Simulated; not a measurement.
# Charge state 0 of V_O-Pb_Li in Li2O (Fm-3m)

Aim: the structure, spin and electronic states of V_O-Pb_Li in Li2O (Fm-3m) with charge 0. The model is a cell of 81 host atoms with 1 site emptied and Pb put on another atom's site.

Main program and level: unnamed code; plane-wave PAW DFT, PBEsol; relaxation and single points of a defect supercell.

## Step 1: Starting point

The cell holds 80 atoms: 53 Li, 26 O and 1 Pb. Cell: a = 9.712 Å, b = 9.712 Å, c = 9.712 Å, α = 60.0°, β = 60.0°, γ = 60.0°. It derives from Li2O (space group Fm-3m). Nearest the centre at fractional (0.625, 0.292, 0.625): Pb31 at 0.99 Å, Li62 at 1.90 Å, Li68 at 1.90 Å, Li44 at 1.90 Å, Li58 at 2.49 Å, O63 at 2.49 Å, Li40 at 2.49 Å, O45 at 2.49 Å.

The host's dielectric constants go in as inputs: 2.94 for the electrons alone, 7.44 with the ions, from a response run on this crystal (DFPT, PBEsol) at that run's own cell.

The cell's shortest repeat is 9.7 Å.

The total moment is held at 1 μB.

## Step 2: Relaxing the atoms, PBEsol

Random displacements of about 0.05 Å break the site symmetry at the start, so that the relaxation can reach a distorted minimum if there is one. Forces are taken at one point at (¼, ¼, ¼). The electron count is odd, so at least one spin is unpaired; this run locks the moment at 1 μB.

The input, q0_M1.relax/input.yaml:

```yaml
crystal:
  lattice:
    - [0.0, 6.86718926, 6.86718926]
    - [6.86718926, 0.0, 6.86718926]
    - [6.86718926, 6.86718926, 0.0]
  atoms:
    - { symbol: Li, position: [0.25, 0.25, 0.25] }
    - { symbol: Li, position: [0.08333333, 0.08333333, 0.08333333] }
    - { symbol: O, position: [0.0, 0.0, 0.0] }
    - { symbol: Li, position: [0.25, 0.25, 0.58333333] }
    - { symbol: Li, position: [0.08333333, 0.08333333, 0.41666667] }
    - { symbol: O, position: [0.0, 0.0, 0.33333333] }
    - { symbol: Li, position: [0.25, 0.25, 0.91666667] }
    - { symbol: Li, position: [0.08333333, 0.08333333, 0.75] }
    - { symbol: O, position: [0.0, 0.0, 0.66666667] }
    - { symbol: Li, position: [0.25, 0.58333333, 0.25] }
    - { symbol: Li, position: [0.08333333, 0.41666667, 0.08333333] }
    - { symbol: O, position: [0.0, 0.33333333, 0.0] }
    - { symbol: Li, position: [0.25, 0.58333333, 0.58333333] }
    - { symbol: Li, position: [0.08333333, 0.41666667, 0.41666667] }
    - { symbol: O, position: [0.0, 0.33333333, 0.33333333] }
    - { symbol: Li, position: [0.25, 0.58333333, 0.91666667] }
    - { symbol: Li, position: [0.08333333, 0.41666667, 0.75] }
    - { symbol: O, position: [0.0, 0.33333333, 0.66666667] }
    - { symbol: Li, position: [0.25, 0.91666667, 0.25] }
    - { symbol: Li, position: [0.08333333, 0.75, 0.08333333] }
    - { symbol: O, position: [0.0, 0.66666667, 0.0] }
    - { symbol: Li, position: [0.25, 0.91666667, 0.58333333] }
    - { symbol: Li, position: [0.08333333, 0.75, 0.41666667] }
    - { symbol: O, position: [0.0, 0.66666667, 0.33333333] }
    - { symbol: Li, position: [0.25, 0.91666667, 0.91666667] }
    - { symbol: Li, position: [0.08333333, 0.75, 0.75] }
    - { symbol: O, position: [0.0, 0.66666667, 0.66666667] }
    - { symbol: Li, position: [0.58333333, 0.25, 0.25] }
    - { symbol: Li, position: [0.41666667, 0.08333333, 0.08333333] }
    - { symbol: O, position: [0.33333333, 0.0, 0.0] }
    - { symbol: Pb, position: [0.58333333, 0.25, 0.58333333] }
    - { symbol: Li, position: [0.41666667, 0.08333333, 0.41666667] }
    - { symbol: O, position: [0.33333333, 0.0, 0.33333333] }
    - { symbol: Li, position: [0.58333333, 0.25, 0.91666667] }
    - { symbol: Li, position: [0.41666667, 0.08333333, 0.75] }
    - { symbol: O, position: [0.33333333, 0.0, 0.66666667] }
    - { symbol: Li, position: [0.58333333, 0.58333333, 0.25] }
    - { symbol: Li, position: [0.41666667, 0.41666667, 0.08333333] }
    - { symbol: O, position: [0.33333333, 0.33333333, 0.0] }
    - { symbol: Li, position: [0.58333333, 0.58333333, 0.58333333] }
    - { symbol: Li, position: [0.41666667, 0.41666667, 0.41666667] }
    - { symbol: O, position: [0.33333333, 0.33333333, 0.33333333] }
    - { symbol: Li, position: [0.58333333, 0.58333333, 0.91666667] }
    - { symbol: Li, position: [0.41666667, 0.41666667, 0.75] }
    - { symbol: O, position: [0.33333333, 0.33333333, 0.66666667] }
    - { symbol: Li, position: [0.58333333, 0.91666667, 0.25] }
    - { symbol: Li, position: [0.41666667, 0.75, 0.08333333] }
    - { symbol: O, position: [0.33333333, 0.66666667, 0.0] }
    - { symbol: Li, position: [0.58333333, 0.91666667, 0.58333333] }
    - { symbol: Li, position: [0.41666667, 0.75, 0.41666667] }
    - { symbol: O, position: [0.33333333, 0.66666667, 0.33333333] }
    - { symbol: Li, position: [0.58333333, 0.91666667, 0.91666667] }
    - { symbol: Li, position: [0.41666667, 0.75, 0.75] }
    - { symbol: O, position: [0.33333333, 0.66666667, 0.66666667] }
    - { symbol: Li, position: [0.91666667, 0.25, 0.25] }
    - { symbol: Li, position: [0.75, 0.08333333, 0.08333333] }
    - { symbol: O, position: [0.66666667, 0.0, 0.0] }
    - { symbol: Li, position: [0.91666667, 0.25, 0.58333333] }
    - { symbol: Li, position: [0.75, 0.08333333, 0.41666667] }
    - { symbol: O, position: [0.66666667, 0.0, 0.33333333] }
    - { symbol: Li, position: [0.91666667, 0.25, 0.91666667] }
    - { symbol: Li, position: [0.75, 0.08333333, 0.75] }
    - { symbol: O, position: [0.66666667, 0.0, 0.66666667] }
    - { symbol: Li, position: [0.91666667, 0.58333333, 0.25] }
    - { symbol: Li, position: [0.75, 0.41666667, 0.08333333] }
    - { symbol: O, position: [0.66666667, 0.33333333, 0.0] }
    - { symbol: Li, position: [0.91666667, 0.58333333, 0.58333333] }
    - { symbol: Li, position: [0.75, 0.41666667, 0.41666667] }
    - { symbol: O, position: [0.66666667, 0.33333333, 0.33333333] }
    - { symbol: Li, position: [0.91666667, 0.58333333, 0.91666667] }
    - { symbol: Li, position: [0.75, 0.41666667, 0.75] }
    - { symbol: Li, position: [0.91666667, 0.91666667, 0.25] }
    - { symbol: Li, position: [0.75, 0.75, 0.08333333] }
    - { symbol: O, position: [0.66666667, 0.66666667, 0.0] }
    - { symbol: Li, position: [0.91666667, 0.91666667, 0.58333333] }
    - { symbol: Li, position: [0.75, 0.75, 0.41666667] }
    - { symbol: O, position: [0.66666667, 0.66666667, 0.33333333] }
    - { symbol: Li, position: [0.91666667, 0.91666667, 0.91666667] }
    - { symbol: Li, position: [0.75, 0.75, 0.75] }
    - { symbol: O, position: [0.66666667, 0.66666667, 0.66666667] }
  host:
    repeats: [3, 3, 3]
    atoms:
      - { symbol: Li, position: [0.75, 0.75, 0.75] }
      - { symbol: Li, position: [0.25, 0.25, 0.25] }
      - { symbol: O, position: [0.0, 0.0, 0.0] }
basis:
  ecutwfc: 420
  xc_grid: 2
hamiltonian:
  xc: pbesol
  pseudopotentials: { kind: paw, paw: { folder: soft_1 }, xc_functional: pbe }
kpoints:
  mp_grid: { grid: [1, 1, 1], shift: [0.25, 0.25, 0.25] }
magnetization:
  spin_polarized: true
  initial_magnetization: 1
  spin_locking: { lock_magnetization: hard }
scf:
  occupations: { method: fixed }
  max_iter: 60
output:
  forces: true
  charged_corrections:
    epsilon: 2.94
    static_epsilon: 7.44
    defect_position: [0.625, 0.291667, 0.625]
relax:
  f_tol: 0.02
  max_steps: 80
  random_displacement: { amplitude: 0.05, seed: 6907 }
checkpoint:
  write: "../q0_M1.relax.run"
  compress: false
  write_wavefunctions: true
  write_every: 100000
```

The run is started by

```sh
$ dft run input.yaml --threads 4 --pin off --max-ram 7536MiB --backend cpu --events-out ev --progress --plain --runs-dir out
```

Numbers of over 12 decimals in the logs are rounded to 6 here.

The program printed:

```text
[... repeated set-up lines and file paths are left out, and long positions are rounded to six places ...]
Engine: dft, aarch64-unknown-linux-gnu
Pseudopotentials: kind: paw
Pseudopotential: Li, paw, valence charge 3, recommended cutoff 420 eV (normal), soft_1/Li.paw
Pseudopotential: O, paw, valence charge 6, recommended cutoff 420 eV (normal), soft_1/O.paw
Pseudopotential: Pb, paw, valence charge 14, recommended cutoff 420 eV (normal), soft_1/Pb.paw
Functional definition: PBEsol
  exchange = pbesol_x
  correlation = pbesol_c
Crystal: 80 atoms, lattice volume = 647.690 Å³
Basis set: ecut = 420 eV, 12627 PW (Γ), exchange–correlation on 144×144×144 points (8 copies of the dense FFT grid, shifted against one another)
Bands: 245, of which v1, the nominal top of the filled ones, is band 165 counted from 1 (164 counted from 0)
Symmetry: 1 space group operations
k-points: 1
Non-local potential: Li, projectors of the file, l = 0: 3, l = 1: 2, l = 2: 1
Non-local potential: O, projectors of the file, l = 0: 2, l = 1: 2, l = 2: 1
Non-local potential: Pb, projectors of the file, l = 0: 2, l = 1: 2, l = 2: 2, l = 3: 1
PAW form: soft (Blöchl's): semilocal exchange-correlation on the pseudo side does not see the compensation charge
PAW frozen core: O, regenerated for the run's functional, and the local potential with it (the file was generated under x = pbe(κ = 0.804, μ = 0.219515), c = pbe(β = 0.066725))
PAW frozen core: Pb, regenerated for the run's functional, and the local potential with it (the file was generated under x = pbe(κ = 0.804, μ = 0.219515), c = pbe(β = 0.066725))
PAW one-centre angular grid: Li, 110 points (default); XC on 64 Gauss nodes
PAW one-centre angular grid: O, 110 points (default); XC on 64 Gauss nodes
PAW one-centre angular grid: Pb, 590 points (default); XC on 64 Gauss nodes
Initial density: superposition of atomic densities (chi_scale 0.1, normalization cell, long waves kept (reshape's long-wave potential 0.16 eV rms))
Starting moments: Σ|m| = 1 μB on 80 of 80 sites
Initial wavefunctions: pseudopotential atomic-orbital guess
Functional: x = pbesol(κ = 0.804, μ = 0.123457), c = pbesol(β = 0.046)
SCF iter   1: F=—  HF=-37164.939357 eV  |F-HF|=—  |Δ(HF+E_count)|=         —  Δρ=2.69e-2 (↑2.50e-2 ↓2.69e-2)  dr2=1.87e1  dr2_m=5.24e-2  M=1.000 μB ∫|m|=1.010 μB  β_m=0.30  ethr=3.10e-3  ⟨swp⟩=5.0  Hψ=1510  notcnv=0  defer=152
preconditioner: auto → Resta (q_TF=auto, 2.437 Å⁻¹)  ε∞=2.9  [insulator: Δε(μ)=0.285 eV  Ē_g=15.607 eV  n_scr=168 (ndim 8)  ℏωp=21.7 eV  f_vac=0.000  ε∞_Penn≈2.9]
spin=Collinear: Resta preconditioning applied to the charge; magnetization (m = ρ↑ − ρ↓) channel mixes plain (no charge-response kernel on spin).
SCF iter   2: F=—  HF=-37163.168226 eV  |F-HF|=—  |Δ(HF+E_count)|=    1.77e0  Δρ=1.89e-2 (↑1.75e-2 ↓1.89e-2)  dr2=7.32e0  dr2_m=3.12e-2  M=1.000 μB ∫|m|=1.021 μB  β_m=0.55  ethr=3.10e-3  ⟨swp⟩=3.0  Hψ=686  notcnv=0  defer=155
SCF iter   3: F=—  HF=-37164.214705 eV  |F-HF|=—  |Δ(HF+E_count)|=    1.05e0  Δρ=7.71e-3 (↑7.50e-3 ↓7.71e-3)  dr2=1.09e0  dr2_m=1.66e-3  M=1.000 μB ∫|m|=1.056 μB  β_m=0.58  ethr=2.22e-3  ⟨swp⟩=2.5  Hψ=570  notcnv=0  defer=157
SCF iter   4: F=—  HF=-37164.235855 eV  |F-HF|=—  |Δ(HF+E_count)|=   2.11e-2  Δρ=2.15e-3 (↑2.14e-3 ↓2.15e-3)  dr2=1.38e-1  dr2_m=5.14e-4  M=1.000 μB ∫|m|=1.086 μB  β_m=0.60  ethr=3.32e-4  ⟨swp⟩=3.0  Hψ=745  notcnv=0  defer=154
SCF iter   5: F=—  HF=-37164.244435 eV  |F-HF|=—  |Δ(HF+E_count)|=   8.58e-3  Δρ=7.58e-4 (↑7.58e-4 ↓7.13e-4)  dr2=1.26e-2  dr2_m=1.99e-4  M=1.000 μB ∫|m|=1.095 μB  β_m=0.71  ethr=4.19e-5  ⟨swp⟩=3.0  Hψ=730  notcnv=0  defer=157
SCF iter   6: F=—  HF=-37164.251714 eV  |F-HF|=—  |Δ(HF+E_count)|=   7.28e-3  Δρ=4.98e-4 (↑4.90e-4 ↓4.98e-4)  dr2=5.26e-3  dr2_m=2.97e-5  M=1.000 μB ∫|m|=1.094 μB  β_m=0.67  ethr=3.84e-6  ⟨swp⟩=3.0  Hψ=569  notcnv=0  defer=157
SCF iter   7: F=—  HF=-37164.252710 eV  |F-HF|=—  |Δ(HF+E_count)|=   9.96e-4  Δρ=1.22e-4 (↑1.21e-4 ↓1.22e-4)  dr2=3.15e-4  dr2_m=5.76e-6  M=1.000 μB ∫|m|=1.092 μB  β_m=0.65  ethr=1.60e-6  ⟨swp⟩=2.0  Hψ=717  notcnv=0  defer=157
SCF iter   8: F=—  HF=-37164.252784 eV  |F-HF|=—  |Δ(HF+E_count)|=   7.38e-5  Δρ=4.36e-5 (↑4.36e-5 ↓3.93e-5)  dr2=3.06e-5  dr2_m=1.53e-6  M=1.000 μB ∫|m|=1.092 μB  β_m=0.76  ethr=9.56e-8  ⟨swp⟩=3.0  Hψ=647  notcnv=0  defer=157
SCF iter   9: F=—  HF=-37164.252811 eV  |F-HF|=—  |Δ(HF+E_count)|=   2.74e-5  Δρ=2.87e-5 (↑2.87e-5 ↓2.70e-5)  dr2=1.63e-5  dr2_m=3.99e-7  M=1.000 μB ∫|m|=1.091 μB  β_m=0.64  ethr=3.04e-9  ⟨swp⟩=5.0  Hψ=1370  notcnv=0
SCF iter  10: F=—  HF=-37164.252810 eV  |F-HF|=—  |Δ(HF+E_count)|=   7.16e-7  Δρ=8.12e-6 (↑8.12e-6 ↓7.31e-6)  dr2=5.31e-7  dr2_m=2.07e-7  M=1.000 μB ∫|m|=1.091 μB  β_m=0.81  ethr=3.04e-9  ⟨swp⟩=4.0  Hψ=1210  notcnv=0
SCF iter  11: F=—  HF=-37164.252812 eV  |F-HF|=—  |Δ(HF+E_count)|=   1.15e-6  Δρ=4.21e-6 (↑4.21e-6 ↓3.62e-6)  dr2=9.42e-8  dr2_m=7.23e-8  M=1.000 μB ∫|m|=1.090 μB  β_m=0.90  ethr=1.61e-10  ⟨swp⟩=4.0  Hψ=995  notcnv=0
SCF iter  12: F=-37164.252812 eV  HF=-37164.252812 eV  |F-HF|=1.84e-8  |Δ(HF+E_count)|=   4.55e-7  Δρ=2.68e-6 (↑2.68e-6 ↓2.48e-6)  dr2=8.46e-8  dr2_m=1.55e-8  M=1.000 μB ∫|m|=1.090 μB  ethr=2.86e-11  ⟨swp⟩=3.5  Hψ=832  notcnv=0
SCF 1 converged in 12 iterations: F = -37164.252812 eV  dr2 = 8.46e-8
  greatest PAW one-centre occupation: 1.000 electrons in one spin orbital (limit 2), on the Li atom at site 40 (counted from 0), in its partial waves of l = 0
relax step   1: F+E_penalty+E_count = -37164.25281201 eV  Δ(F+E_penalty+E_count) = +0.000e0 eV  max|allowed force component| = 4.806e0 eV/Å  Δτ_max = 0.0000 Å  (12 SCF iters, dr2 threshold 1.00e-5 eV, accepted)
[... the SCF cycles and remarks between the steps are left out from here to the last step ...]
relax step   2: F+E_penalty+E_count = -37168.73391319 eV  Δ(F+E_penalty+E_count) = -4.481e0 eV  max|allowed force component| = 1.792e0 eV/Å  Δτ_max = 0.1875 Å  (8 SCF iters, dr2 threshold 1.00e-4 eV, accepted)
relax step   3: F+E_penalty+E_count = -37170.17783207 eV  Δ(F+E_penalty+E_count) = -1.444e0 eV  max|allowed force component| = 5.449e-1 eV/Å  Δτ_max = 0.1950 Å  (8 SCF iters, dr2 threshold 1.00e-4 eV, accepted)
relax step   4: F+E_penalty+E_count = -37170.52996210 eV  Δ(F+E_penalty+E_count) = -3.521e-1 eV  max|allowed force component| = 3.335e-1 eV/Å  Δτ_max = 0.2000 Å  (8 SCF iters, dr2 threshold 2.75e-5 eV, accepted)
relax step   5: F+E_penalty+E_count = -37170.49079453 eV  Δ(F+E_penalty+E_count) = +3.917e-2 eV  max|allowed force component| = 7.578e-1 eV/Å  Δτ_max = 0.2000 Å  (12 SCF iters, dr2 threshold 1.03e-5 eV, rejected (line search))
relax step   6: F+E_penalty+E_count = -37170.58408241 eV  Δ(F+E_penalty+E_count) = -5.412e-2 eV  max|allowed force component| = 6.221e-2 eV/Å  Δτ_max = 0.0706 Å  (12 SCF iters, accepted)
relax step   7: F+E_penalty+E_count = -37170.58723455 eV  Δ(F+E_penalty+E_count) = -3.152e-3 eV  max|allowed force component| = 4.801e-2 eV/Å  Δτ_max = 0.0103 Å  (9 SCF iters, accepted)
relax step   8: F+E_penalty+E_count = -37170.57672864 eV  Δ(F+E_penalty+E_count) = +1.051e-2 eV  max|allowed force component| = 1.650e-1 eV/Å  Δτ_max = 0.0545 Å  (12 SCF iters, rejected (line search))
SCF iter   1: F=—  HF=-37170.586564 eV  |F-HF|=—  |Δ(HF+E_count)|=         —  Δρ=1.05e-3 (↑9.04e-4 ↓1.05e-3)  dr2=1.72e-2  dr2_m=5.92e-4  M=1.000 μB ∫|m|=1.083 μB  β_m=0.30  ethr=5.24e-5  ⟨swp⟩=5.5  Hψ=854  notcnv=0  defer=157
SCF iter   2: F=—  HF=-37170.586549 eV  |F-HF|=—  |Δ(HF+E_count)|=   1.48e-5  Δρ=6.45e-4 (↑6.17e-4 ↓6.45e-4)  dr2=5.34e-3  dr2_m=2.35e-4  M=1.000 μB ∫|m|=1.083 μB  β_m=0.45  ethr=5.22e-6  ⟨swp⟩=2.0  Hψ=683  notcnv=0  defer=157
SCF iter   3: F=—  HF=-37170.587694 eV  |F-HF|=—  |Δ(HF+E_count)|=   1.14e-3  Δρ=2.78e-4 (↑2.61e-4 ↓2.78e-4)  dr2=1.22e-3  dr2_m=4.51e-5  M=1.000 μB ∫|m|=1.083 μB  β_m=0.51  ethr=1.62e-6  ⟨swp⟩=2.0  Hψ=523  notcnv=0  defer=157
SCF iter   4: F=—  HF=-37170.587897 eV  |F-HF|=—  |Δ(HF+E_count)|=   2.03e-4  Δρ=4.71e-5 (↑4.71e-5 ↓4.55e-5)  dr2=5.60e-5  dr2_m=9.15e-7  M=1.000 μB ∫|m|=1.083 μB  β_m=0.58  ethr=3.70e-7  ⟨swp⟩=2.0  Hψ=522  notcnv=0  defer=151
SCF iter   5: F=—  HF=-37170.588592 eV  |F-HF|=—  |Δ(HF+E_count)|=   6.95e-4  Δρ=3.20e-5 (↑2.88e-5 ↓3.20e-5)  dr2=2.10e-5  dr2_m=2.51e-7  M=1.000 μB ∫|m|=1.083 μB  β_m=0.55  ethr=1.70e-8  ⟨swp⟩=2.0  Hψ=569  notcnv=0  defer=147
SCF iter   6: F=—  HF=-37170.588590 eV  |F-HF|=—  |Δ(HF+E_count)|=   1.56e-6  Δρ=1.11e-5 (↑1.11e-5 ↓1.01e-5)  dr2=1.86e-6  dr2_m=7.67e-8  M=1.000 μB ∫|m|=1.083 μB  β_m=0.64  ethr=6.38e-9  ⟨swp⟩=2.0  Hψ=569  notcnv=0  defer=147
SCF iter   7: F=—  HF=-37170.588591 eV  |F-HF|=—  |Δ(HF+E_count)|=   6.73e-7  Δρ=5.55e-6 (↑4.53e-6 ↓5.55e-6)  dr2=5.20e-7  dr2_m=1.20e-8  M=1.000 μB ∫|m|=1.083 μB  β_m=0.57  ethr=5.67e-10  ⟨swp⟩=2.0  Hψ=569  notcnv=0  defer=147
iter 8 did not close the SCF: its close was put off for a magnetic moment that had not settled (scf_convergence_deferred on its scf_iter line)
SCF iter   8: F=-37170.588591 eV  HF=-37170.588591 eV  |F-HF|=8.67e-9  |Δ(HF+E_count)|=   8.74e-9  Δρ=1.37e-6 (↑1.37e-6 ↓1.22e-6)  dr2=2.56e-8  dr2_m=3.54e-9  M=1.000 μB ∫|m|=1.083 μB  β_m=0.71  ethr=3.04e-11  ⟨swp⟩=2.5  Hψ=1221  notcnv=0
iter 9 did not close the SCF: its close was put off for a magnetic moment that had not settled (scf_convergence_deferred on its scf_iter line)
SCF iter   9: F=-37170.588591 eV  HF=-37170.588591 eV  |F-HF|=3.91e-9  |Δ(HF+E_count)|=   1.81e-8  Δρ=7.15e-7 (↑6.70e-7 ↓7.15e-7)  dr2=7.92e-9  dr2_m=6.55e-10  M=1.000 μB ∫|m|=1.083 μB  β_m=0.66  ethr=7.78e-12  ⟨swp⟩=1.0  Hψ=1067  notcnv=0
SCF iter  10: F=-37170.588591 eV  HF=-37170.588591 eV  |F-HF|=1.16e-9  |Δ(HF+E_count)|=  7.57e-10  Δρ=4.13e-7 (↑4.13e-7 ↓3.91e-7)  dr2=2.37e-9  dr2_m=2.65e-10  M=1.000 μB ∫|m|=1.083 μB  ethr=2.41e-12  ⟨swp⟩=1.0  Hψ=1067  notcnv=0
SCF 9 converged in 10 iterations: F = -37170.588591 eV  dr2 = 2.37e-9
relax step   9: F+E_penalty+E_count = -37170.58859064 eV  Δ(F+E_penalty+E_count) = -1.356e-3 eV  max|allowed force component| = 1.240e-2 eV/Å  Δτ_max = 0.0110 Å  (10 SCF iters, accepted)
NSCF: frozen V_eff on 1 k-points
the band table was solved once a step of the walk had ended and its energy, with any forces and stress, was formed, with the checks that follow a solve (2370 applications of the Hamiltonian). They found nothing against the state; [...]
SCF converged after 10 iterations
Stability checked in part: among states of this total moment the steps that led to this state did not find it unstable. No probe was made; neither looks for a lower state of another moment (fixed_total_moment; see scf.lower_state_search)
Magnetization: 1.0000 μB (165.0000 up, 164.0000 down)
Absolute magnetization: 1.0850 μB (∫|ρ↑−ρ↓|, with the PAW one-centre terms)
Spin contamination: 0.0026 ħ² per cell (⟨S²⟩ above its minimum at these occupations)
Per-site moments (μB) at R_I (Å): [(0.00029956, 0.794537), (0.000156474, 0.798389), (0.000102973, 0.775532), [... 77 left out ...]
Free energy (F): -37170.588591 eV
Harris-Foulkes:  -37170.588591 eV  (|F-HF|=1.16e-9)
Internal energy: -37170.588591 eV  (E = F + TS)
E sigma→0 (E₀):  -37170.588591 eV
Fermi energy:    6.563928 (↑ 6.563928, ↓ 6.436349) eV
--- Per-component energies (eV) ---
  E_band       = -4484.885460
  E_kinetic    = 5657.463323
  E_local      = -16055.552242  (includes V_loc(G=0)·N_el)
  E_nonlocal   = 666.070898
  E_hartree    = 5357.385376
  E_xc         = -2572.840398
  E_vxc        = -3188.072797  (∫ρ·V_xc dr)
  E_paw        = -15530.262922  (= ΣΔE_a)
  E_vpaw       = -2279.600581  (= ΣTr[D̂ρ^β])
  E_aug_tail   = 0.035134  (compensation charges beyond the density's cutoff)
  E_ewald      = -14693.867416
  E_core_change = 0.979656  (= ΣΔE_core)
  E_smearing   = -0.000000  (= −TS)
  E_closure    = -0.000000  (closes the sum)
  Σ components = -37170.588591   (vs F -37170.588591, Δ=0.00e0)
--- Forces (eV/Å), atoms counted from 1 ---
  atom   1  Li     0.00024678    -0.00169940    -0.00030614
  atom   2  Li     0.00077300    -0.00030638     0.00061453
  [... 28 atoms left out ...]
  atom  31  Pb    -0.00364614     0.01116134    -0.00286641
  [... 2 atoms left out ...]
  atom  34  Li    -0.00177898    -0.00336214    -0.00186895
  [... 5 atoms left out ...]
  atom  40  Li    -0.00113886     0.00018064     0.00028135
  [... 3 atoms left out ...]
  atom  44  Li    -0.00215853     0.00310360    -0.00074493
  atom  45  O      0.00771204    -0.01240492    -0.00502265
  [... 12 atoms left out ...]
  atom  58  Li    -0.00223227    -0.00195061     0.00012373
  [... 3 atoms left out ...]
  atom  62  Li     0.00188366    -0.00029710     0.00359810
  atom  63  O     -0.00437769     0.01088620    -0.01112058
  [... 4 atoms left out ...]
  atom  68  Li    -0.00441479     0.00034113     0.00573945
  atom  69  O      0.00256847    -0.00510547    -0.00313859
  [... 11 atoms left out ...]
  max |Σ_I F_I| component: 1.05e-5 eV/Å
--- Band table (eV) ---
  k-point 0 ↑: bands = ["-39.0402", "-39.0277", "-39.0025", "-38.9282", [... 237 left out ...] "16.5503", "16.5666", "16.5742", "16.6701"]
  k-point 0 ↓: bands = ["-39.0350", "-39.0236", "-39.0002", "-38.9266", [... 237 left out ...] "16.5588", "16.5842", "16.5995", "16.6847"]
--- Relaxed structure (9 steps of the walk, 7 accepted, 0 SCFs on fresh bases) ---
  F+E_penalty+E_count = -37170.58859064 eV   max|allowed force component| = 1.240e-2 eV/Å
  atoms:
    - { symbol: Li, position: [0.251644, 0.247549, 0.252379] }
    - { symbol: Li, position: [0.084341, 0.079977, 0.082357] }
    [... 28 atoms left out ...]
    - { symbol: Pb, position: [0.591352, 0.260124, 0.627188] }
    [... 2 atoms left out ...]
    - { symbol: Li, position: [0.576604, 0.243263, 0.927590] }
    [... 5 atoms left out ...]
    - { symbol: Li, position: [0.579472, 0.590842, 0.577592] }
    [... 3 atoms left out ...]
    - { symbol: Li, position: [0.347049, 0.449041, 0.781612] }
    - { symbol: O, position: [0.291831, 0.363061, 0.678966] }
    [... 12 atoms left out ...]
    - { symbol: Li, position: [0.924132, 0.246339, 0.577796] }
    [... 3 atoms left out ...]
    - { symbol: Li, position: [0.781085, 0.015057, 0.780762] }
    - { symbol: O, position: [0.696010, -0.041782, 0.677969] }
    [... 4 atoms left out ...]
    - { symbol: Li, position: [0.767771, 0.434646, 0.366116] }
    - { symbol: O, position: [0.683260, 0.349045, 0.288686] }
    [... 11 atoms left out ...]
```

It took 2.8 min on 4 threads of Arm Neoverse V2, shared host; peak memory 2.1 GiB.

(Part 1 of 2 ends here.)

[Logs are printed without paths, hosts, clocks, repeated set-up lines and the standing remarks that a program may print on its own settings, such as how far it seeks lower states.]

[Hosts, paths, dates, database ids (printed as entryN), source tags and the programs' standing remarks are cut or masked in the printed files.]

[A defect's name tells the site on which it was built; relaxed atoms can leave that site.]

[For some hosts the program warned that the k-mesh of the response run may be too coarse for force constants and the static dielectric constant; such warnings are not shown here.]
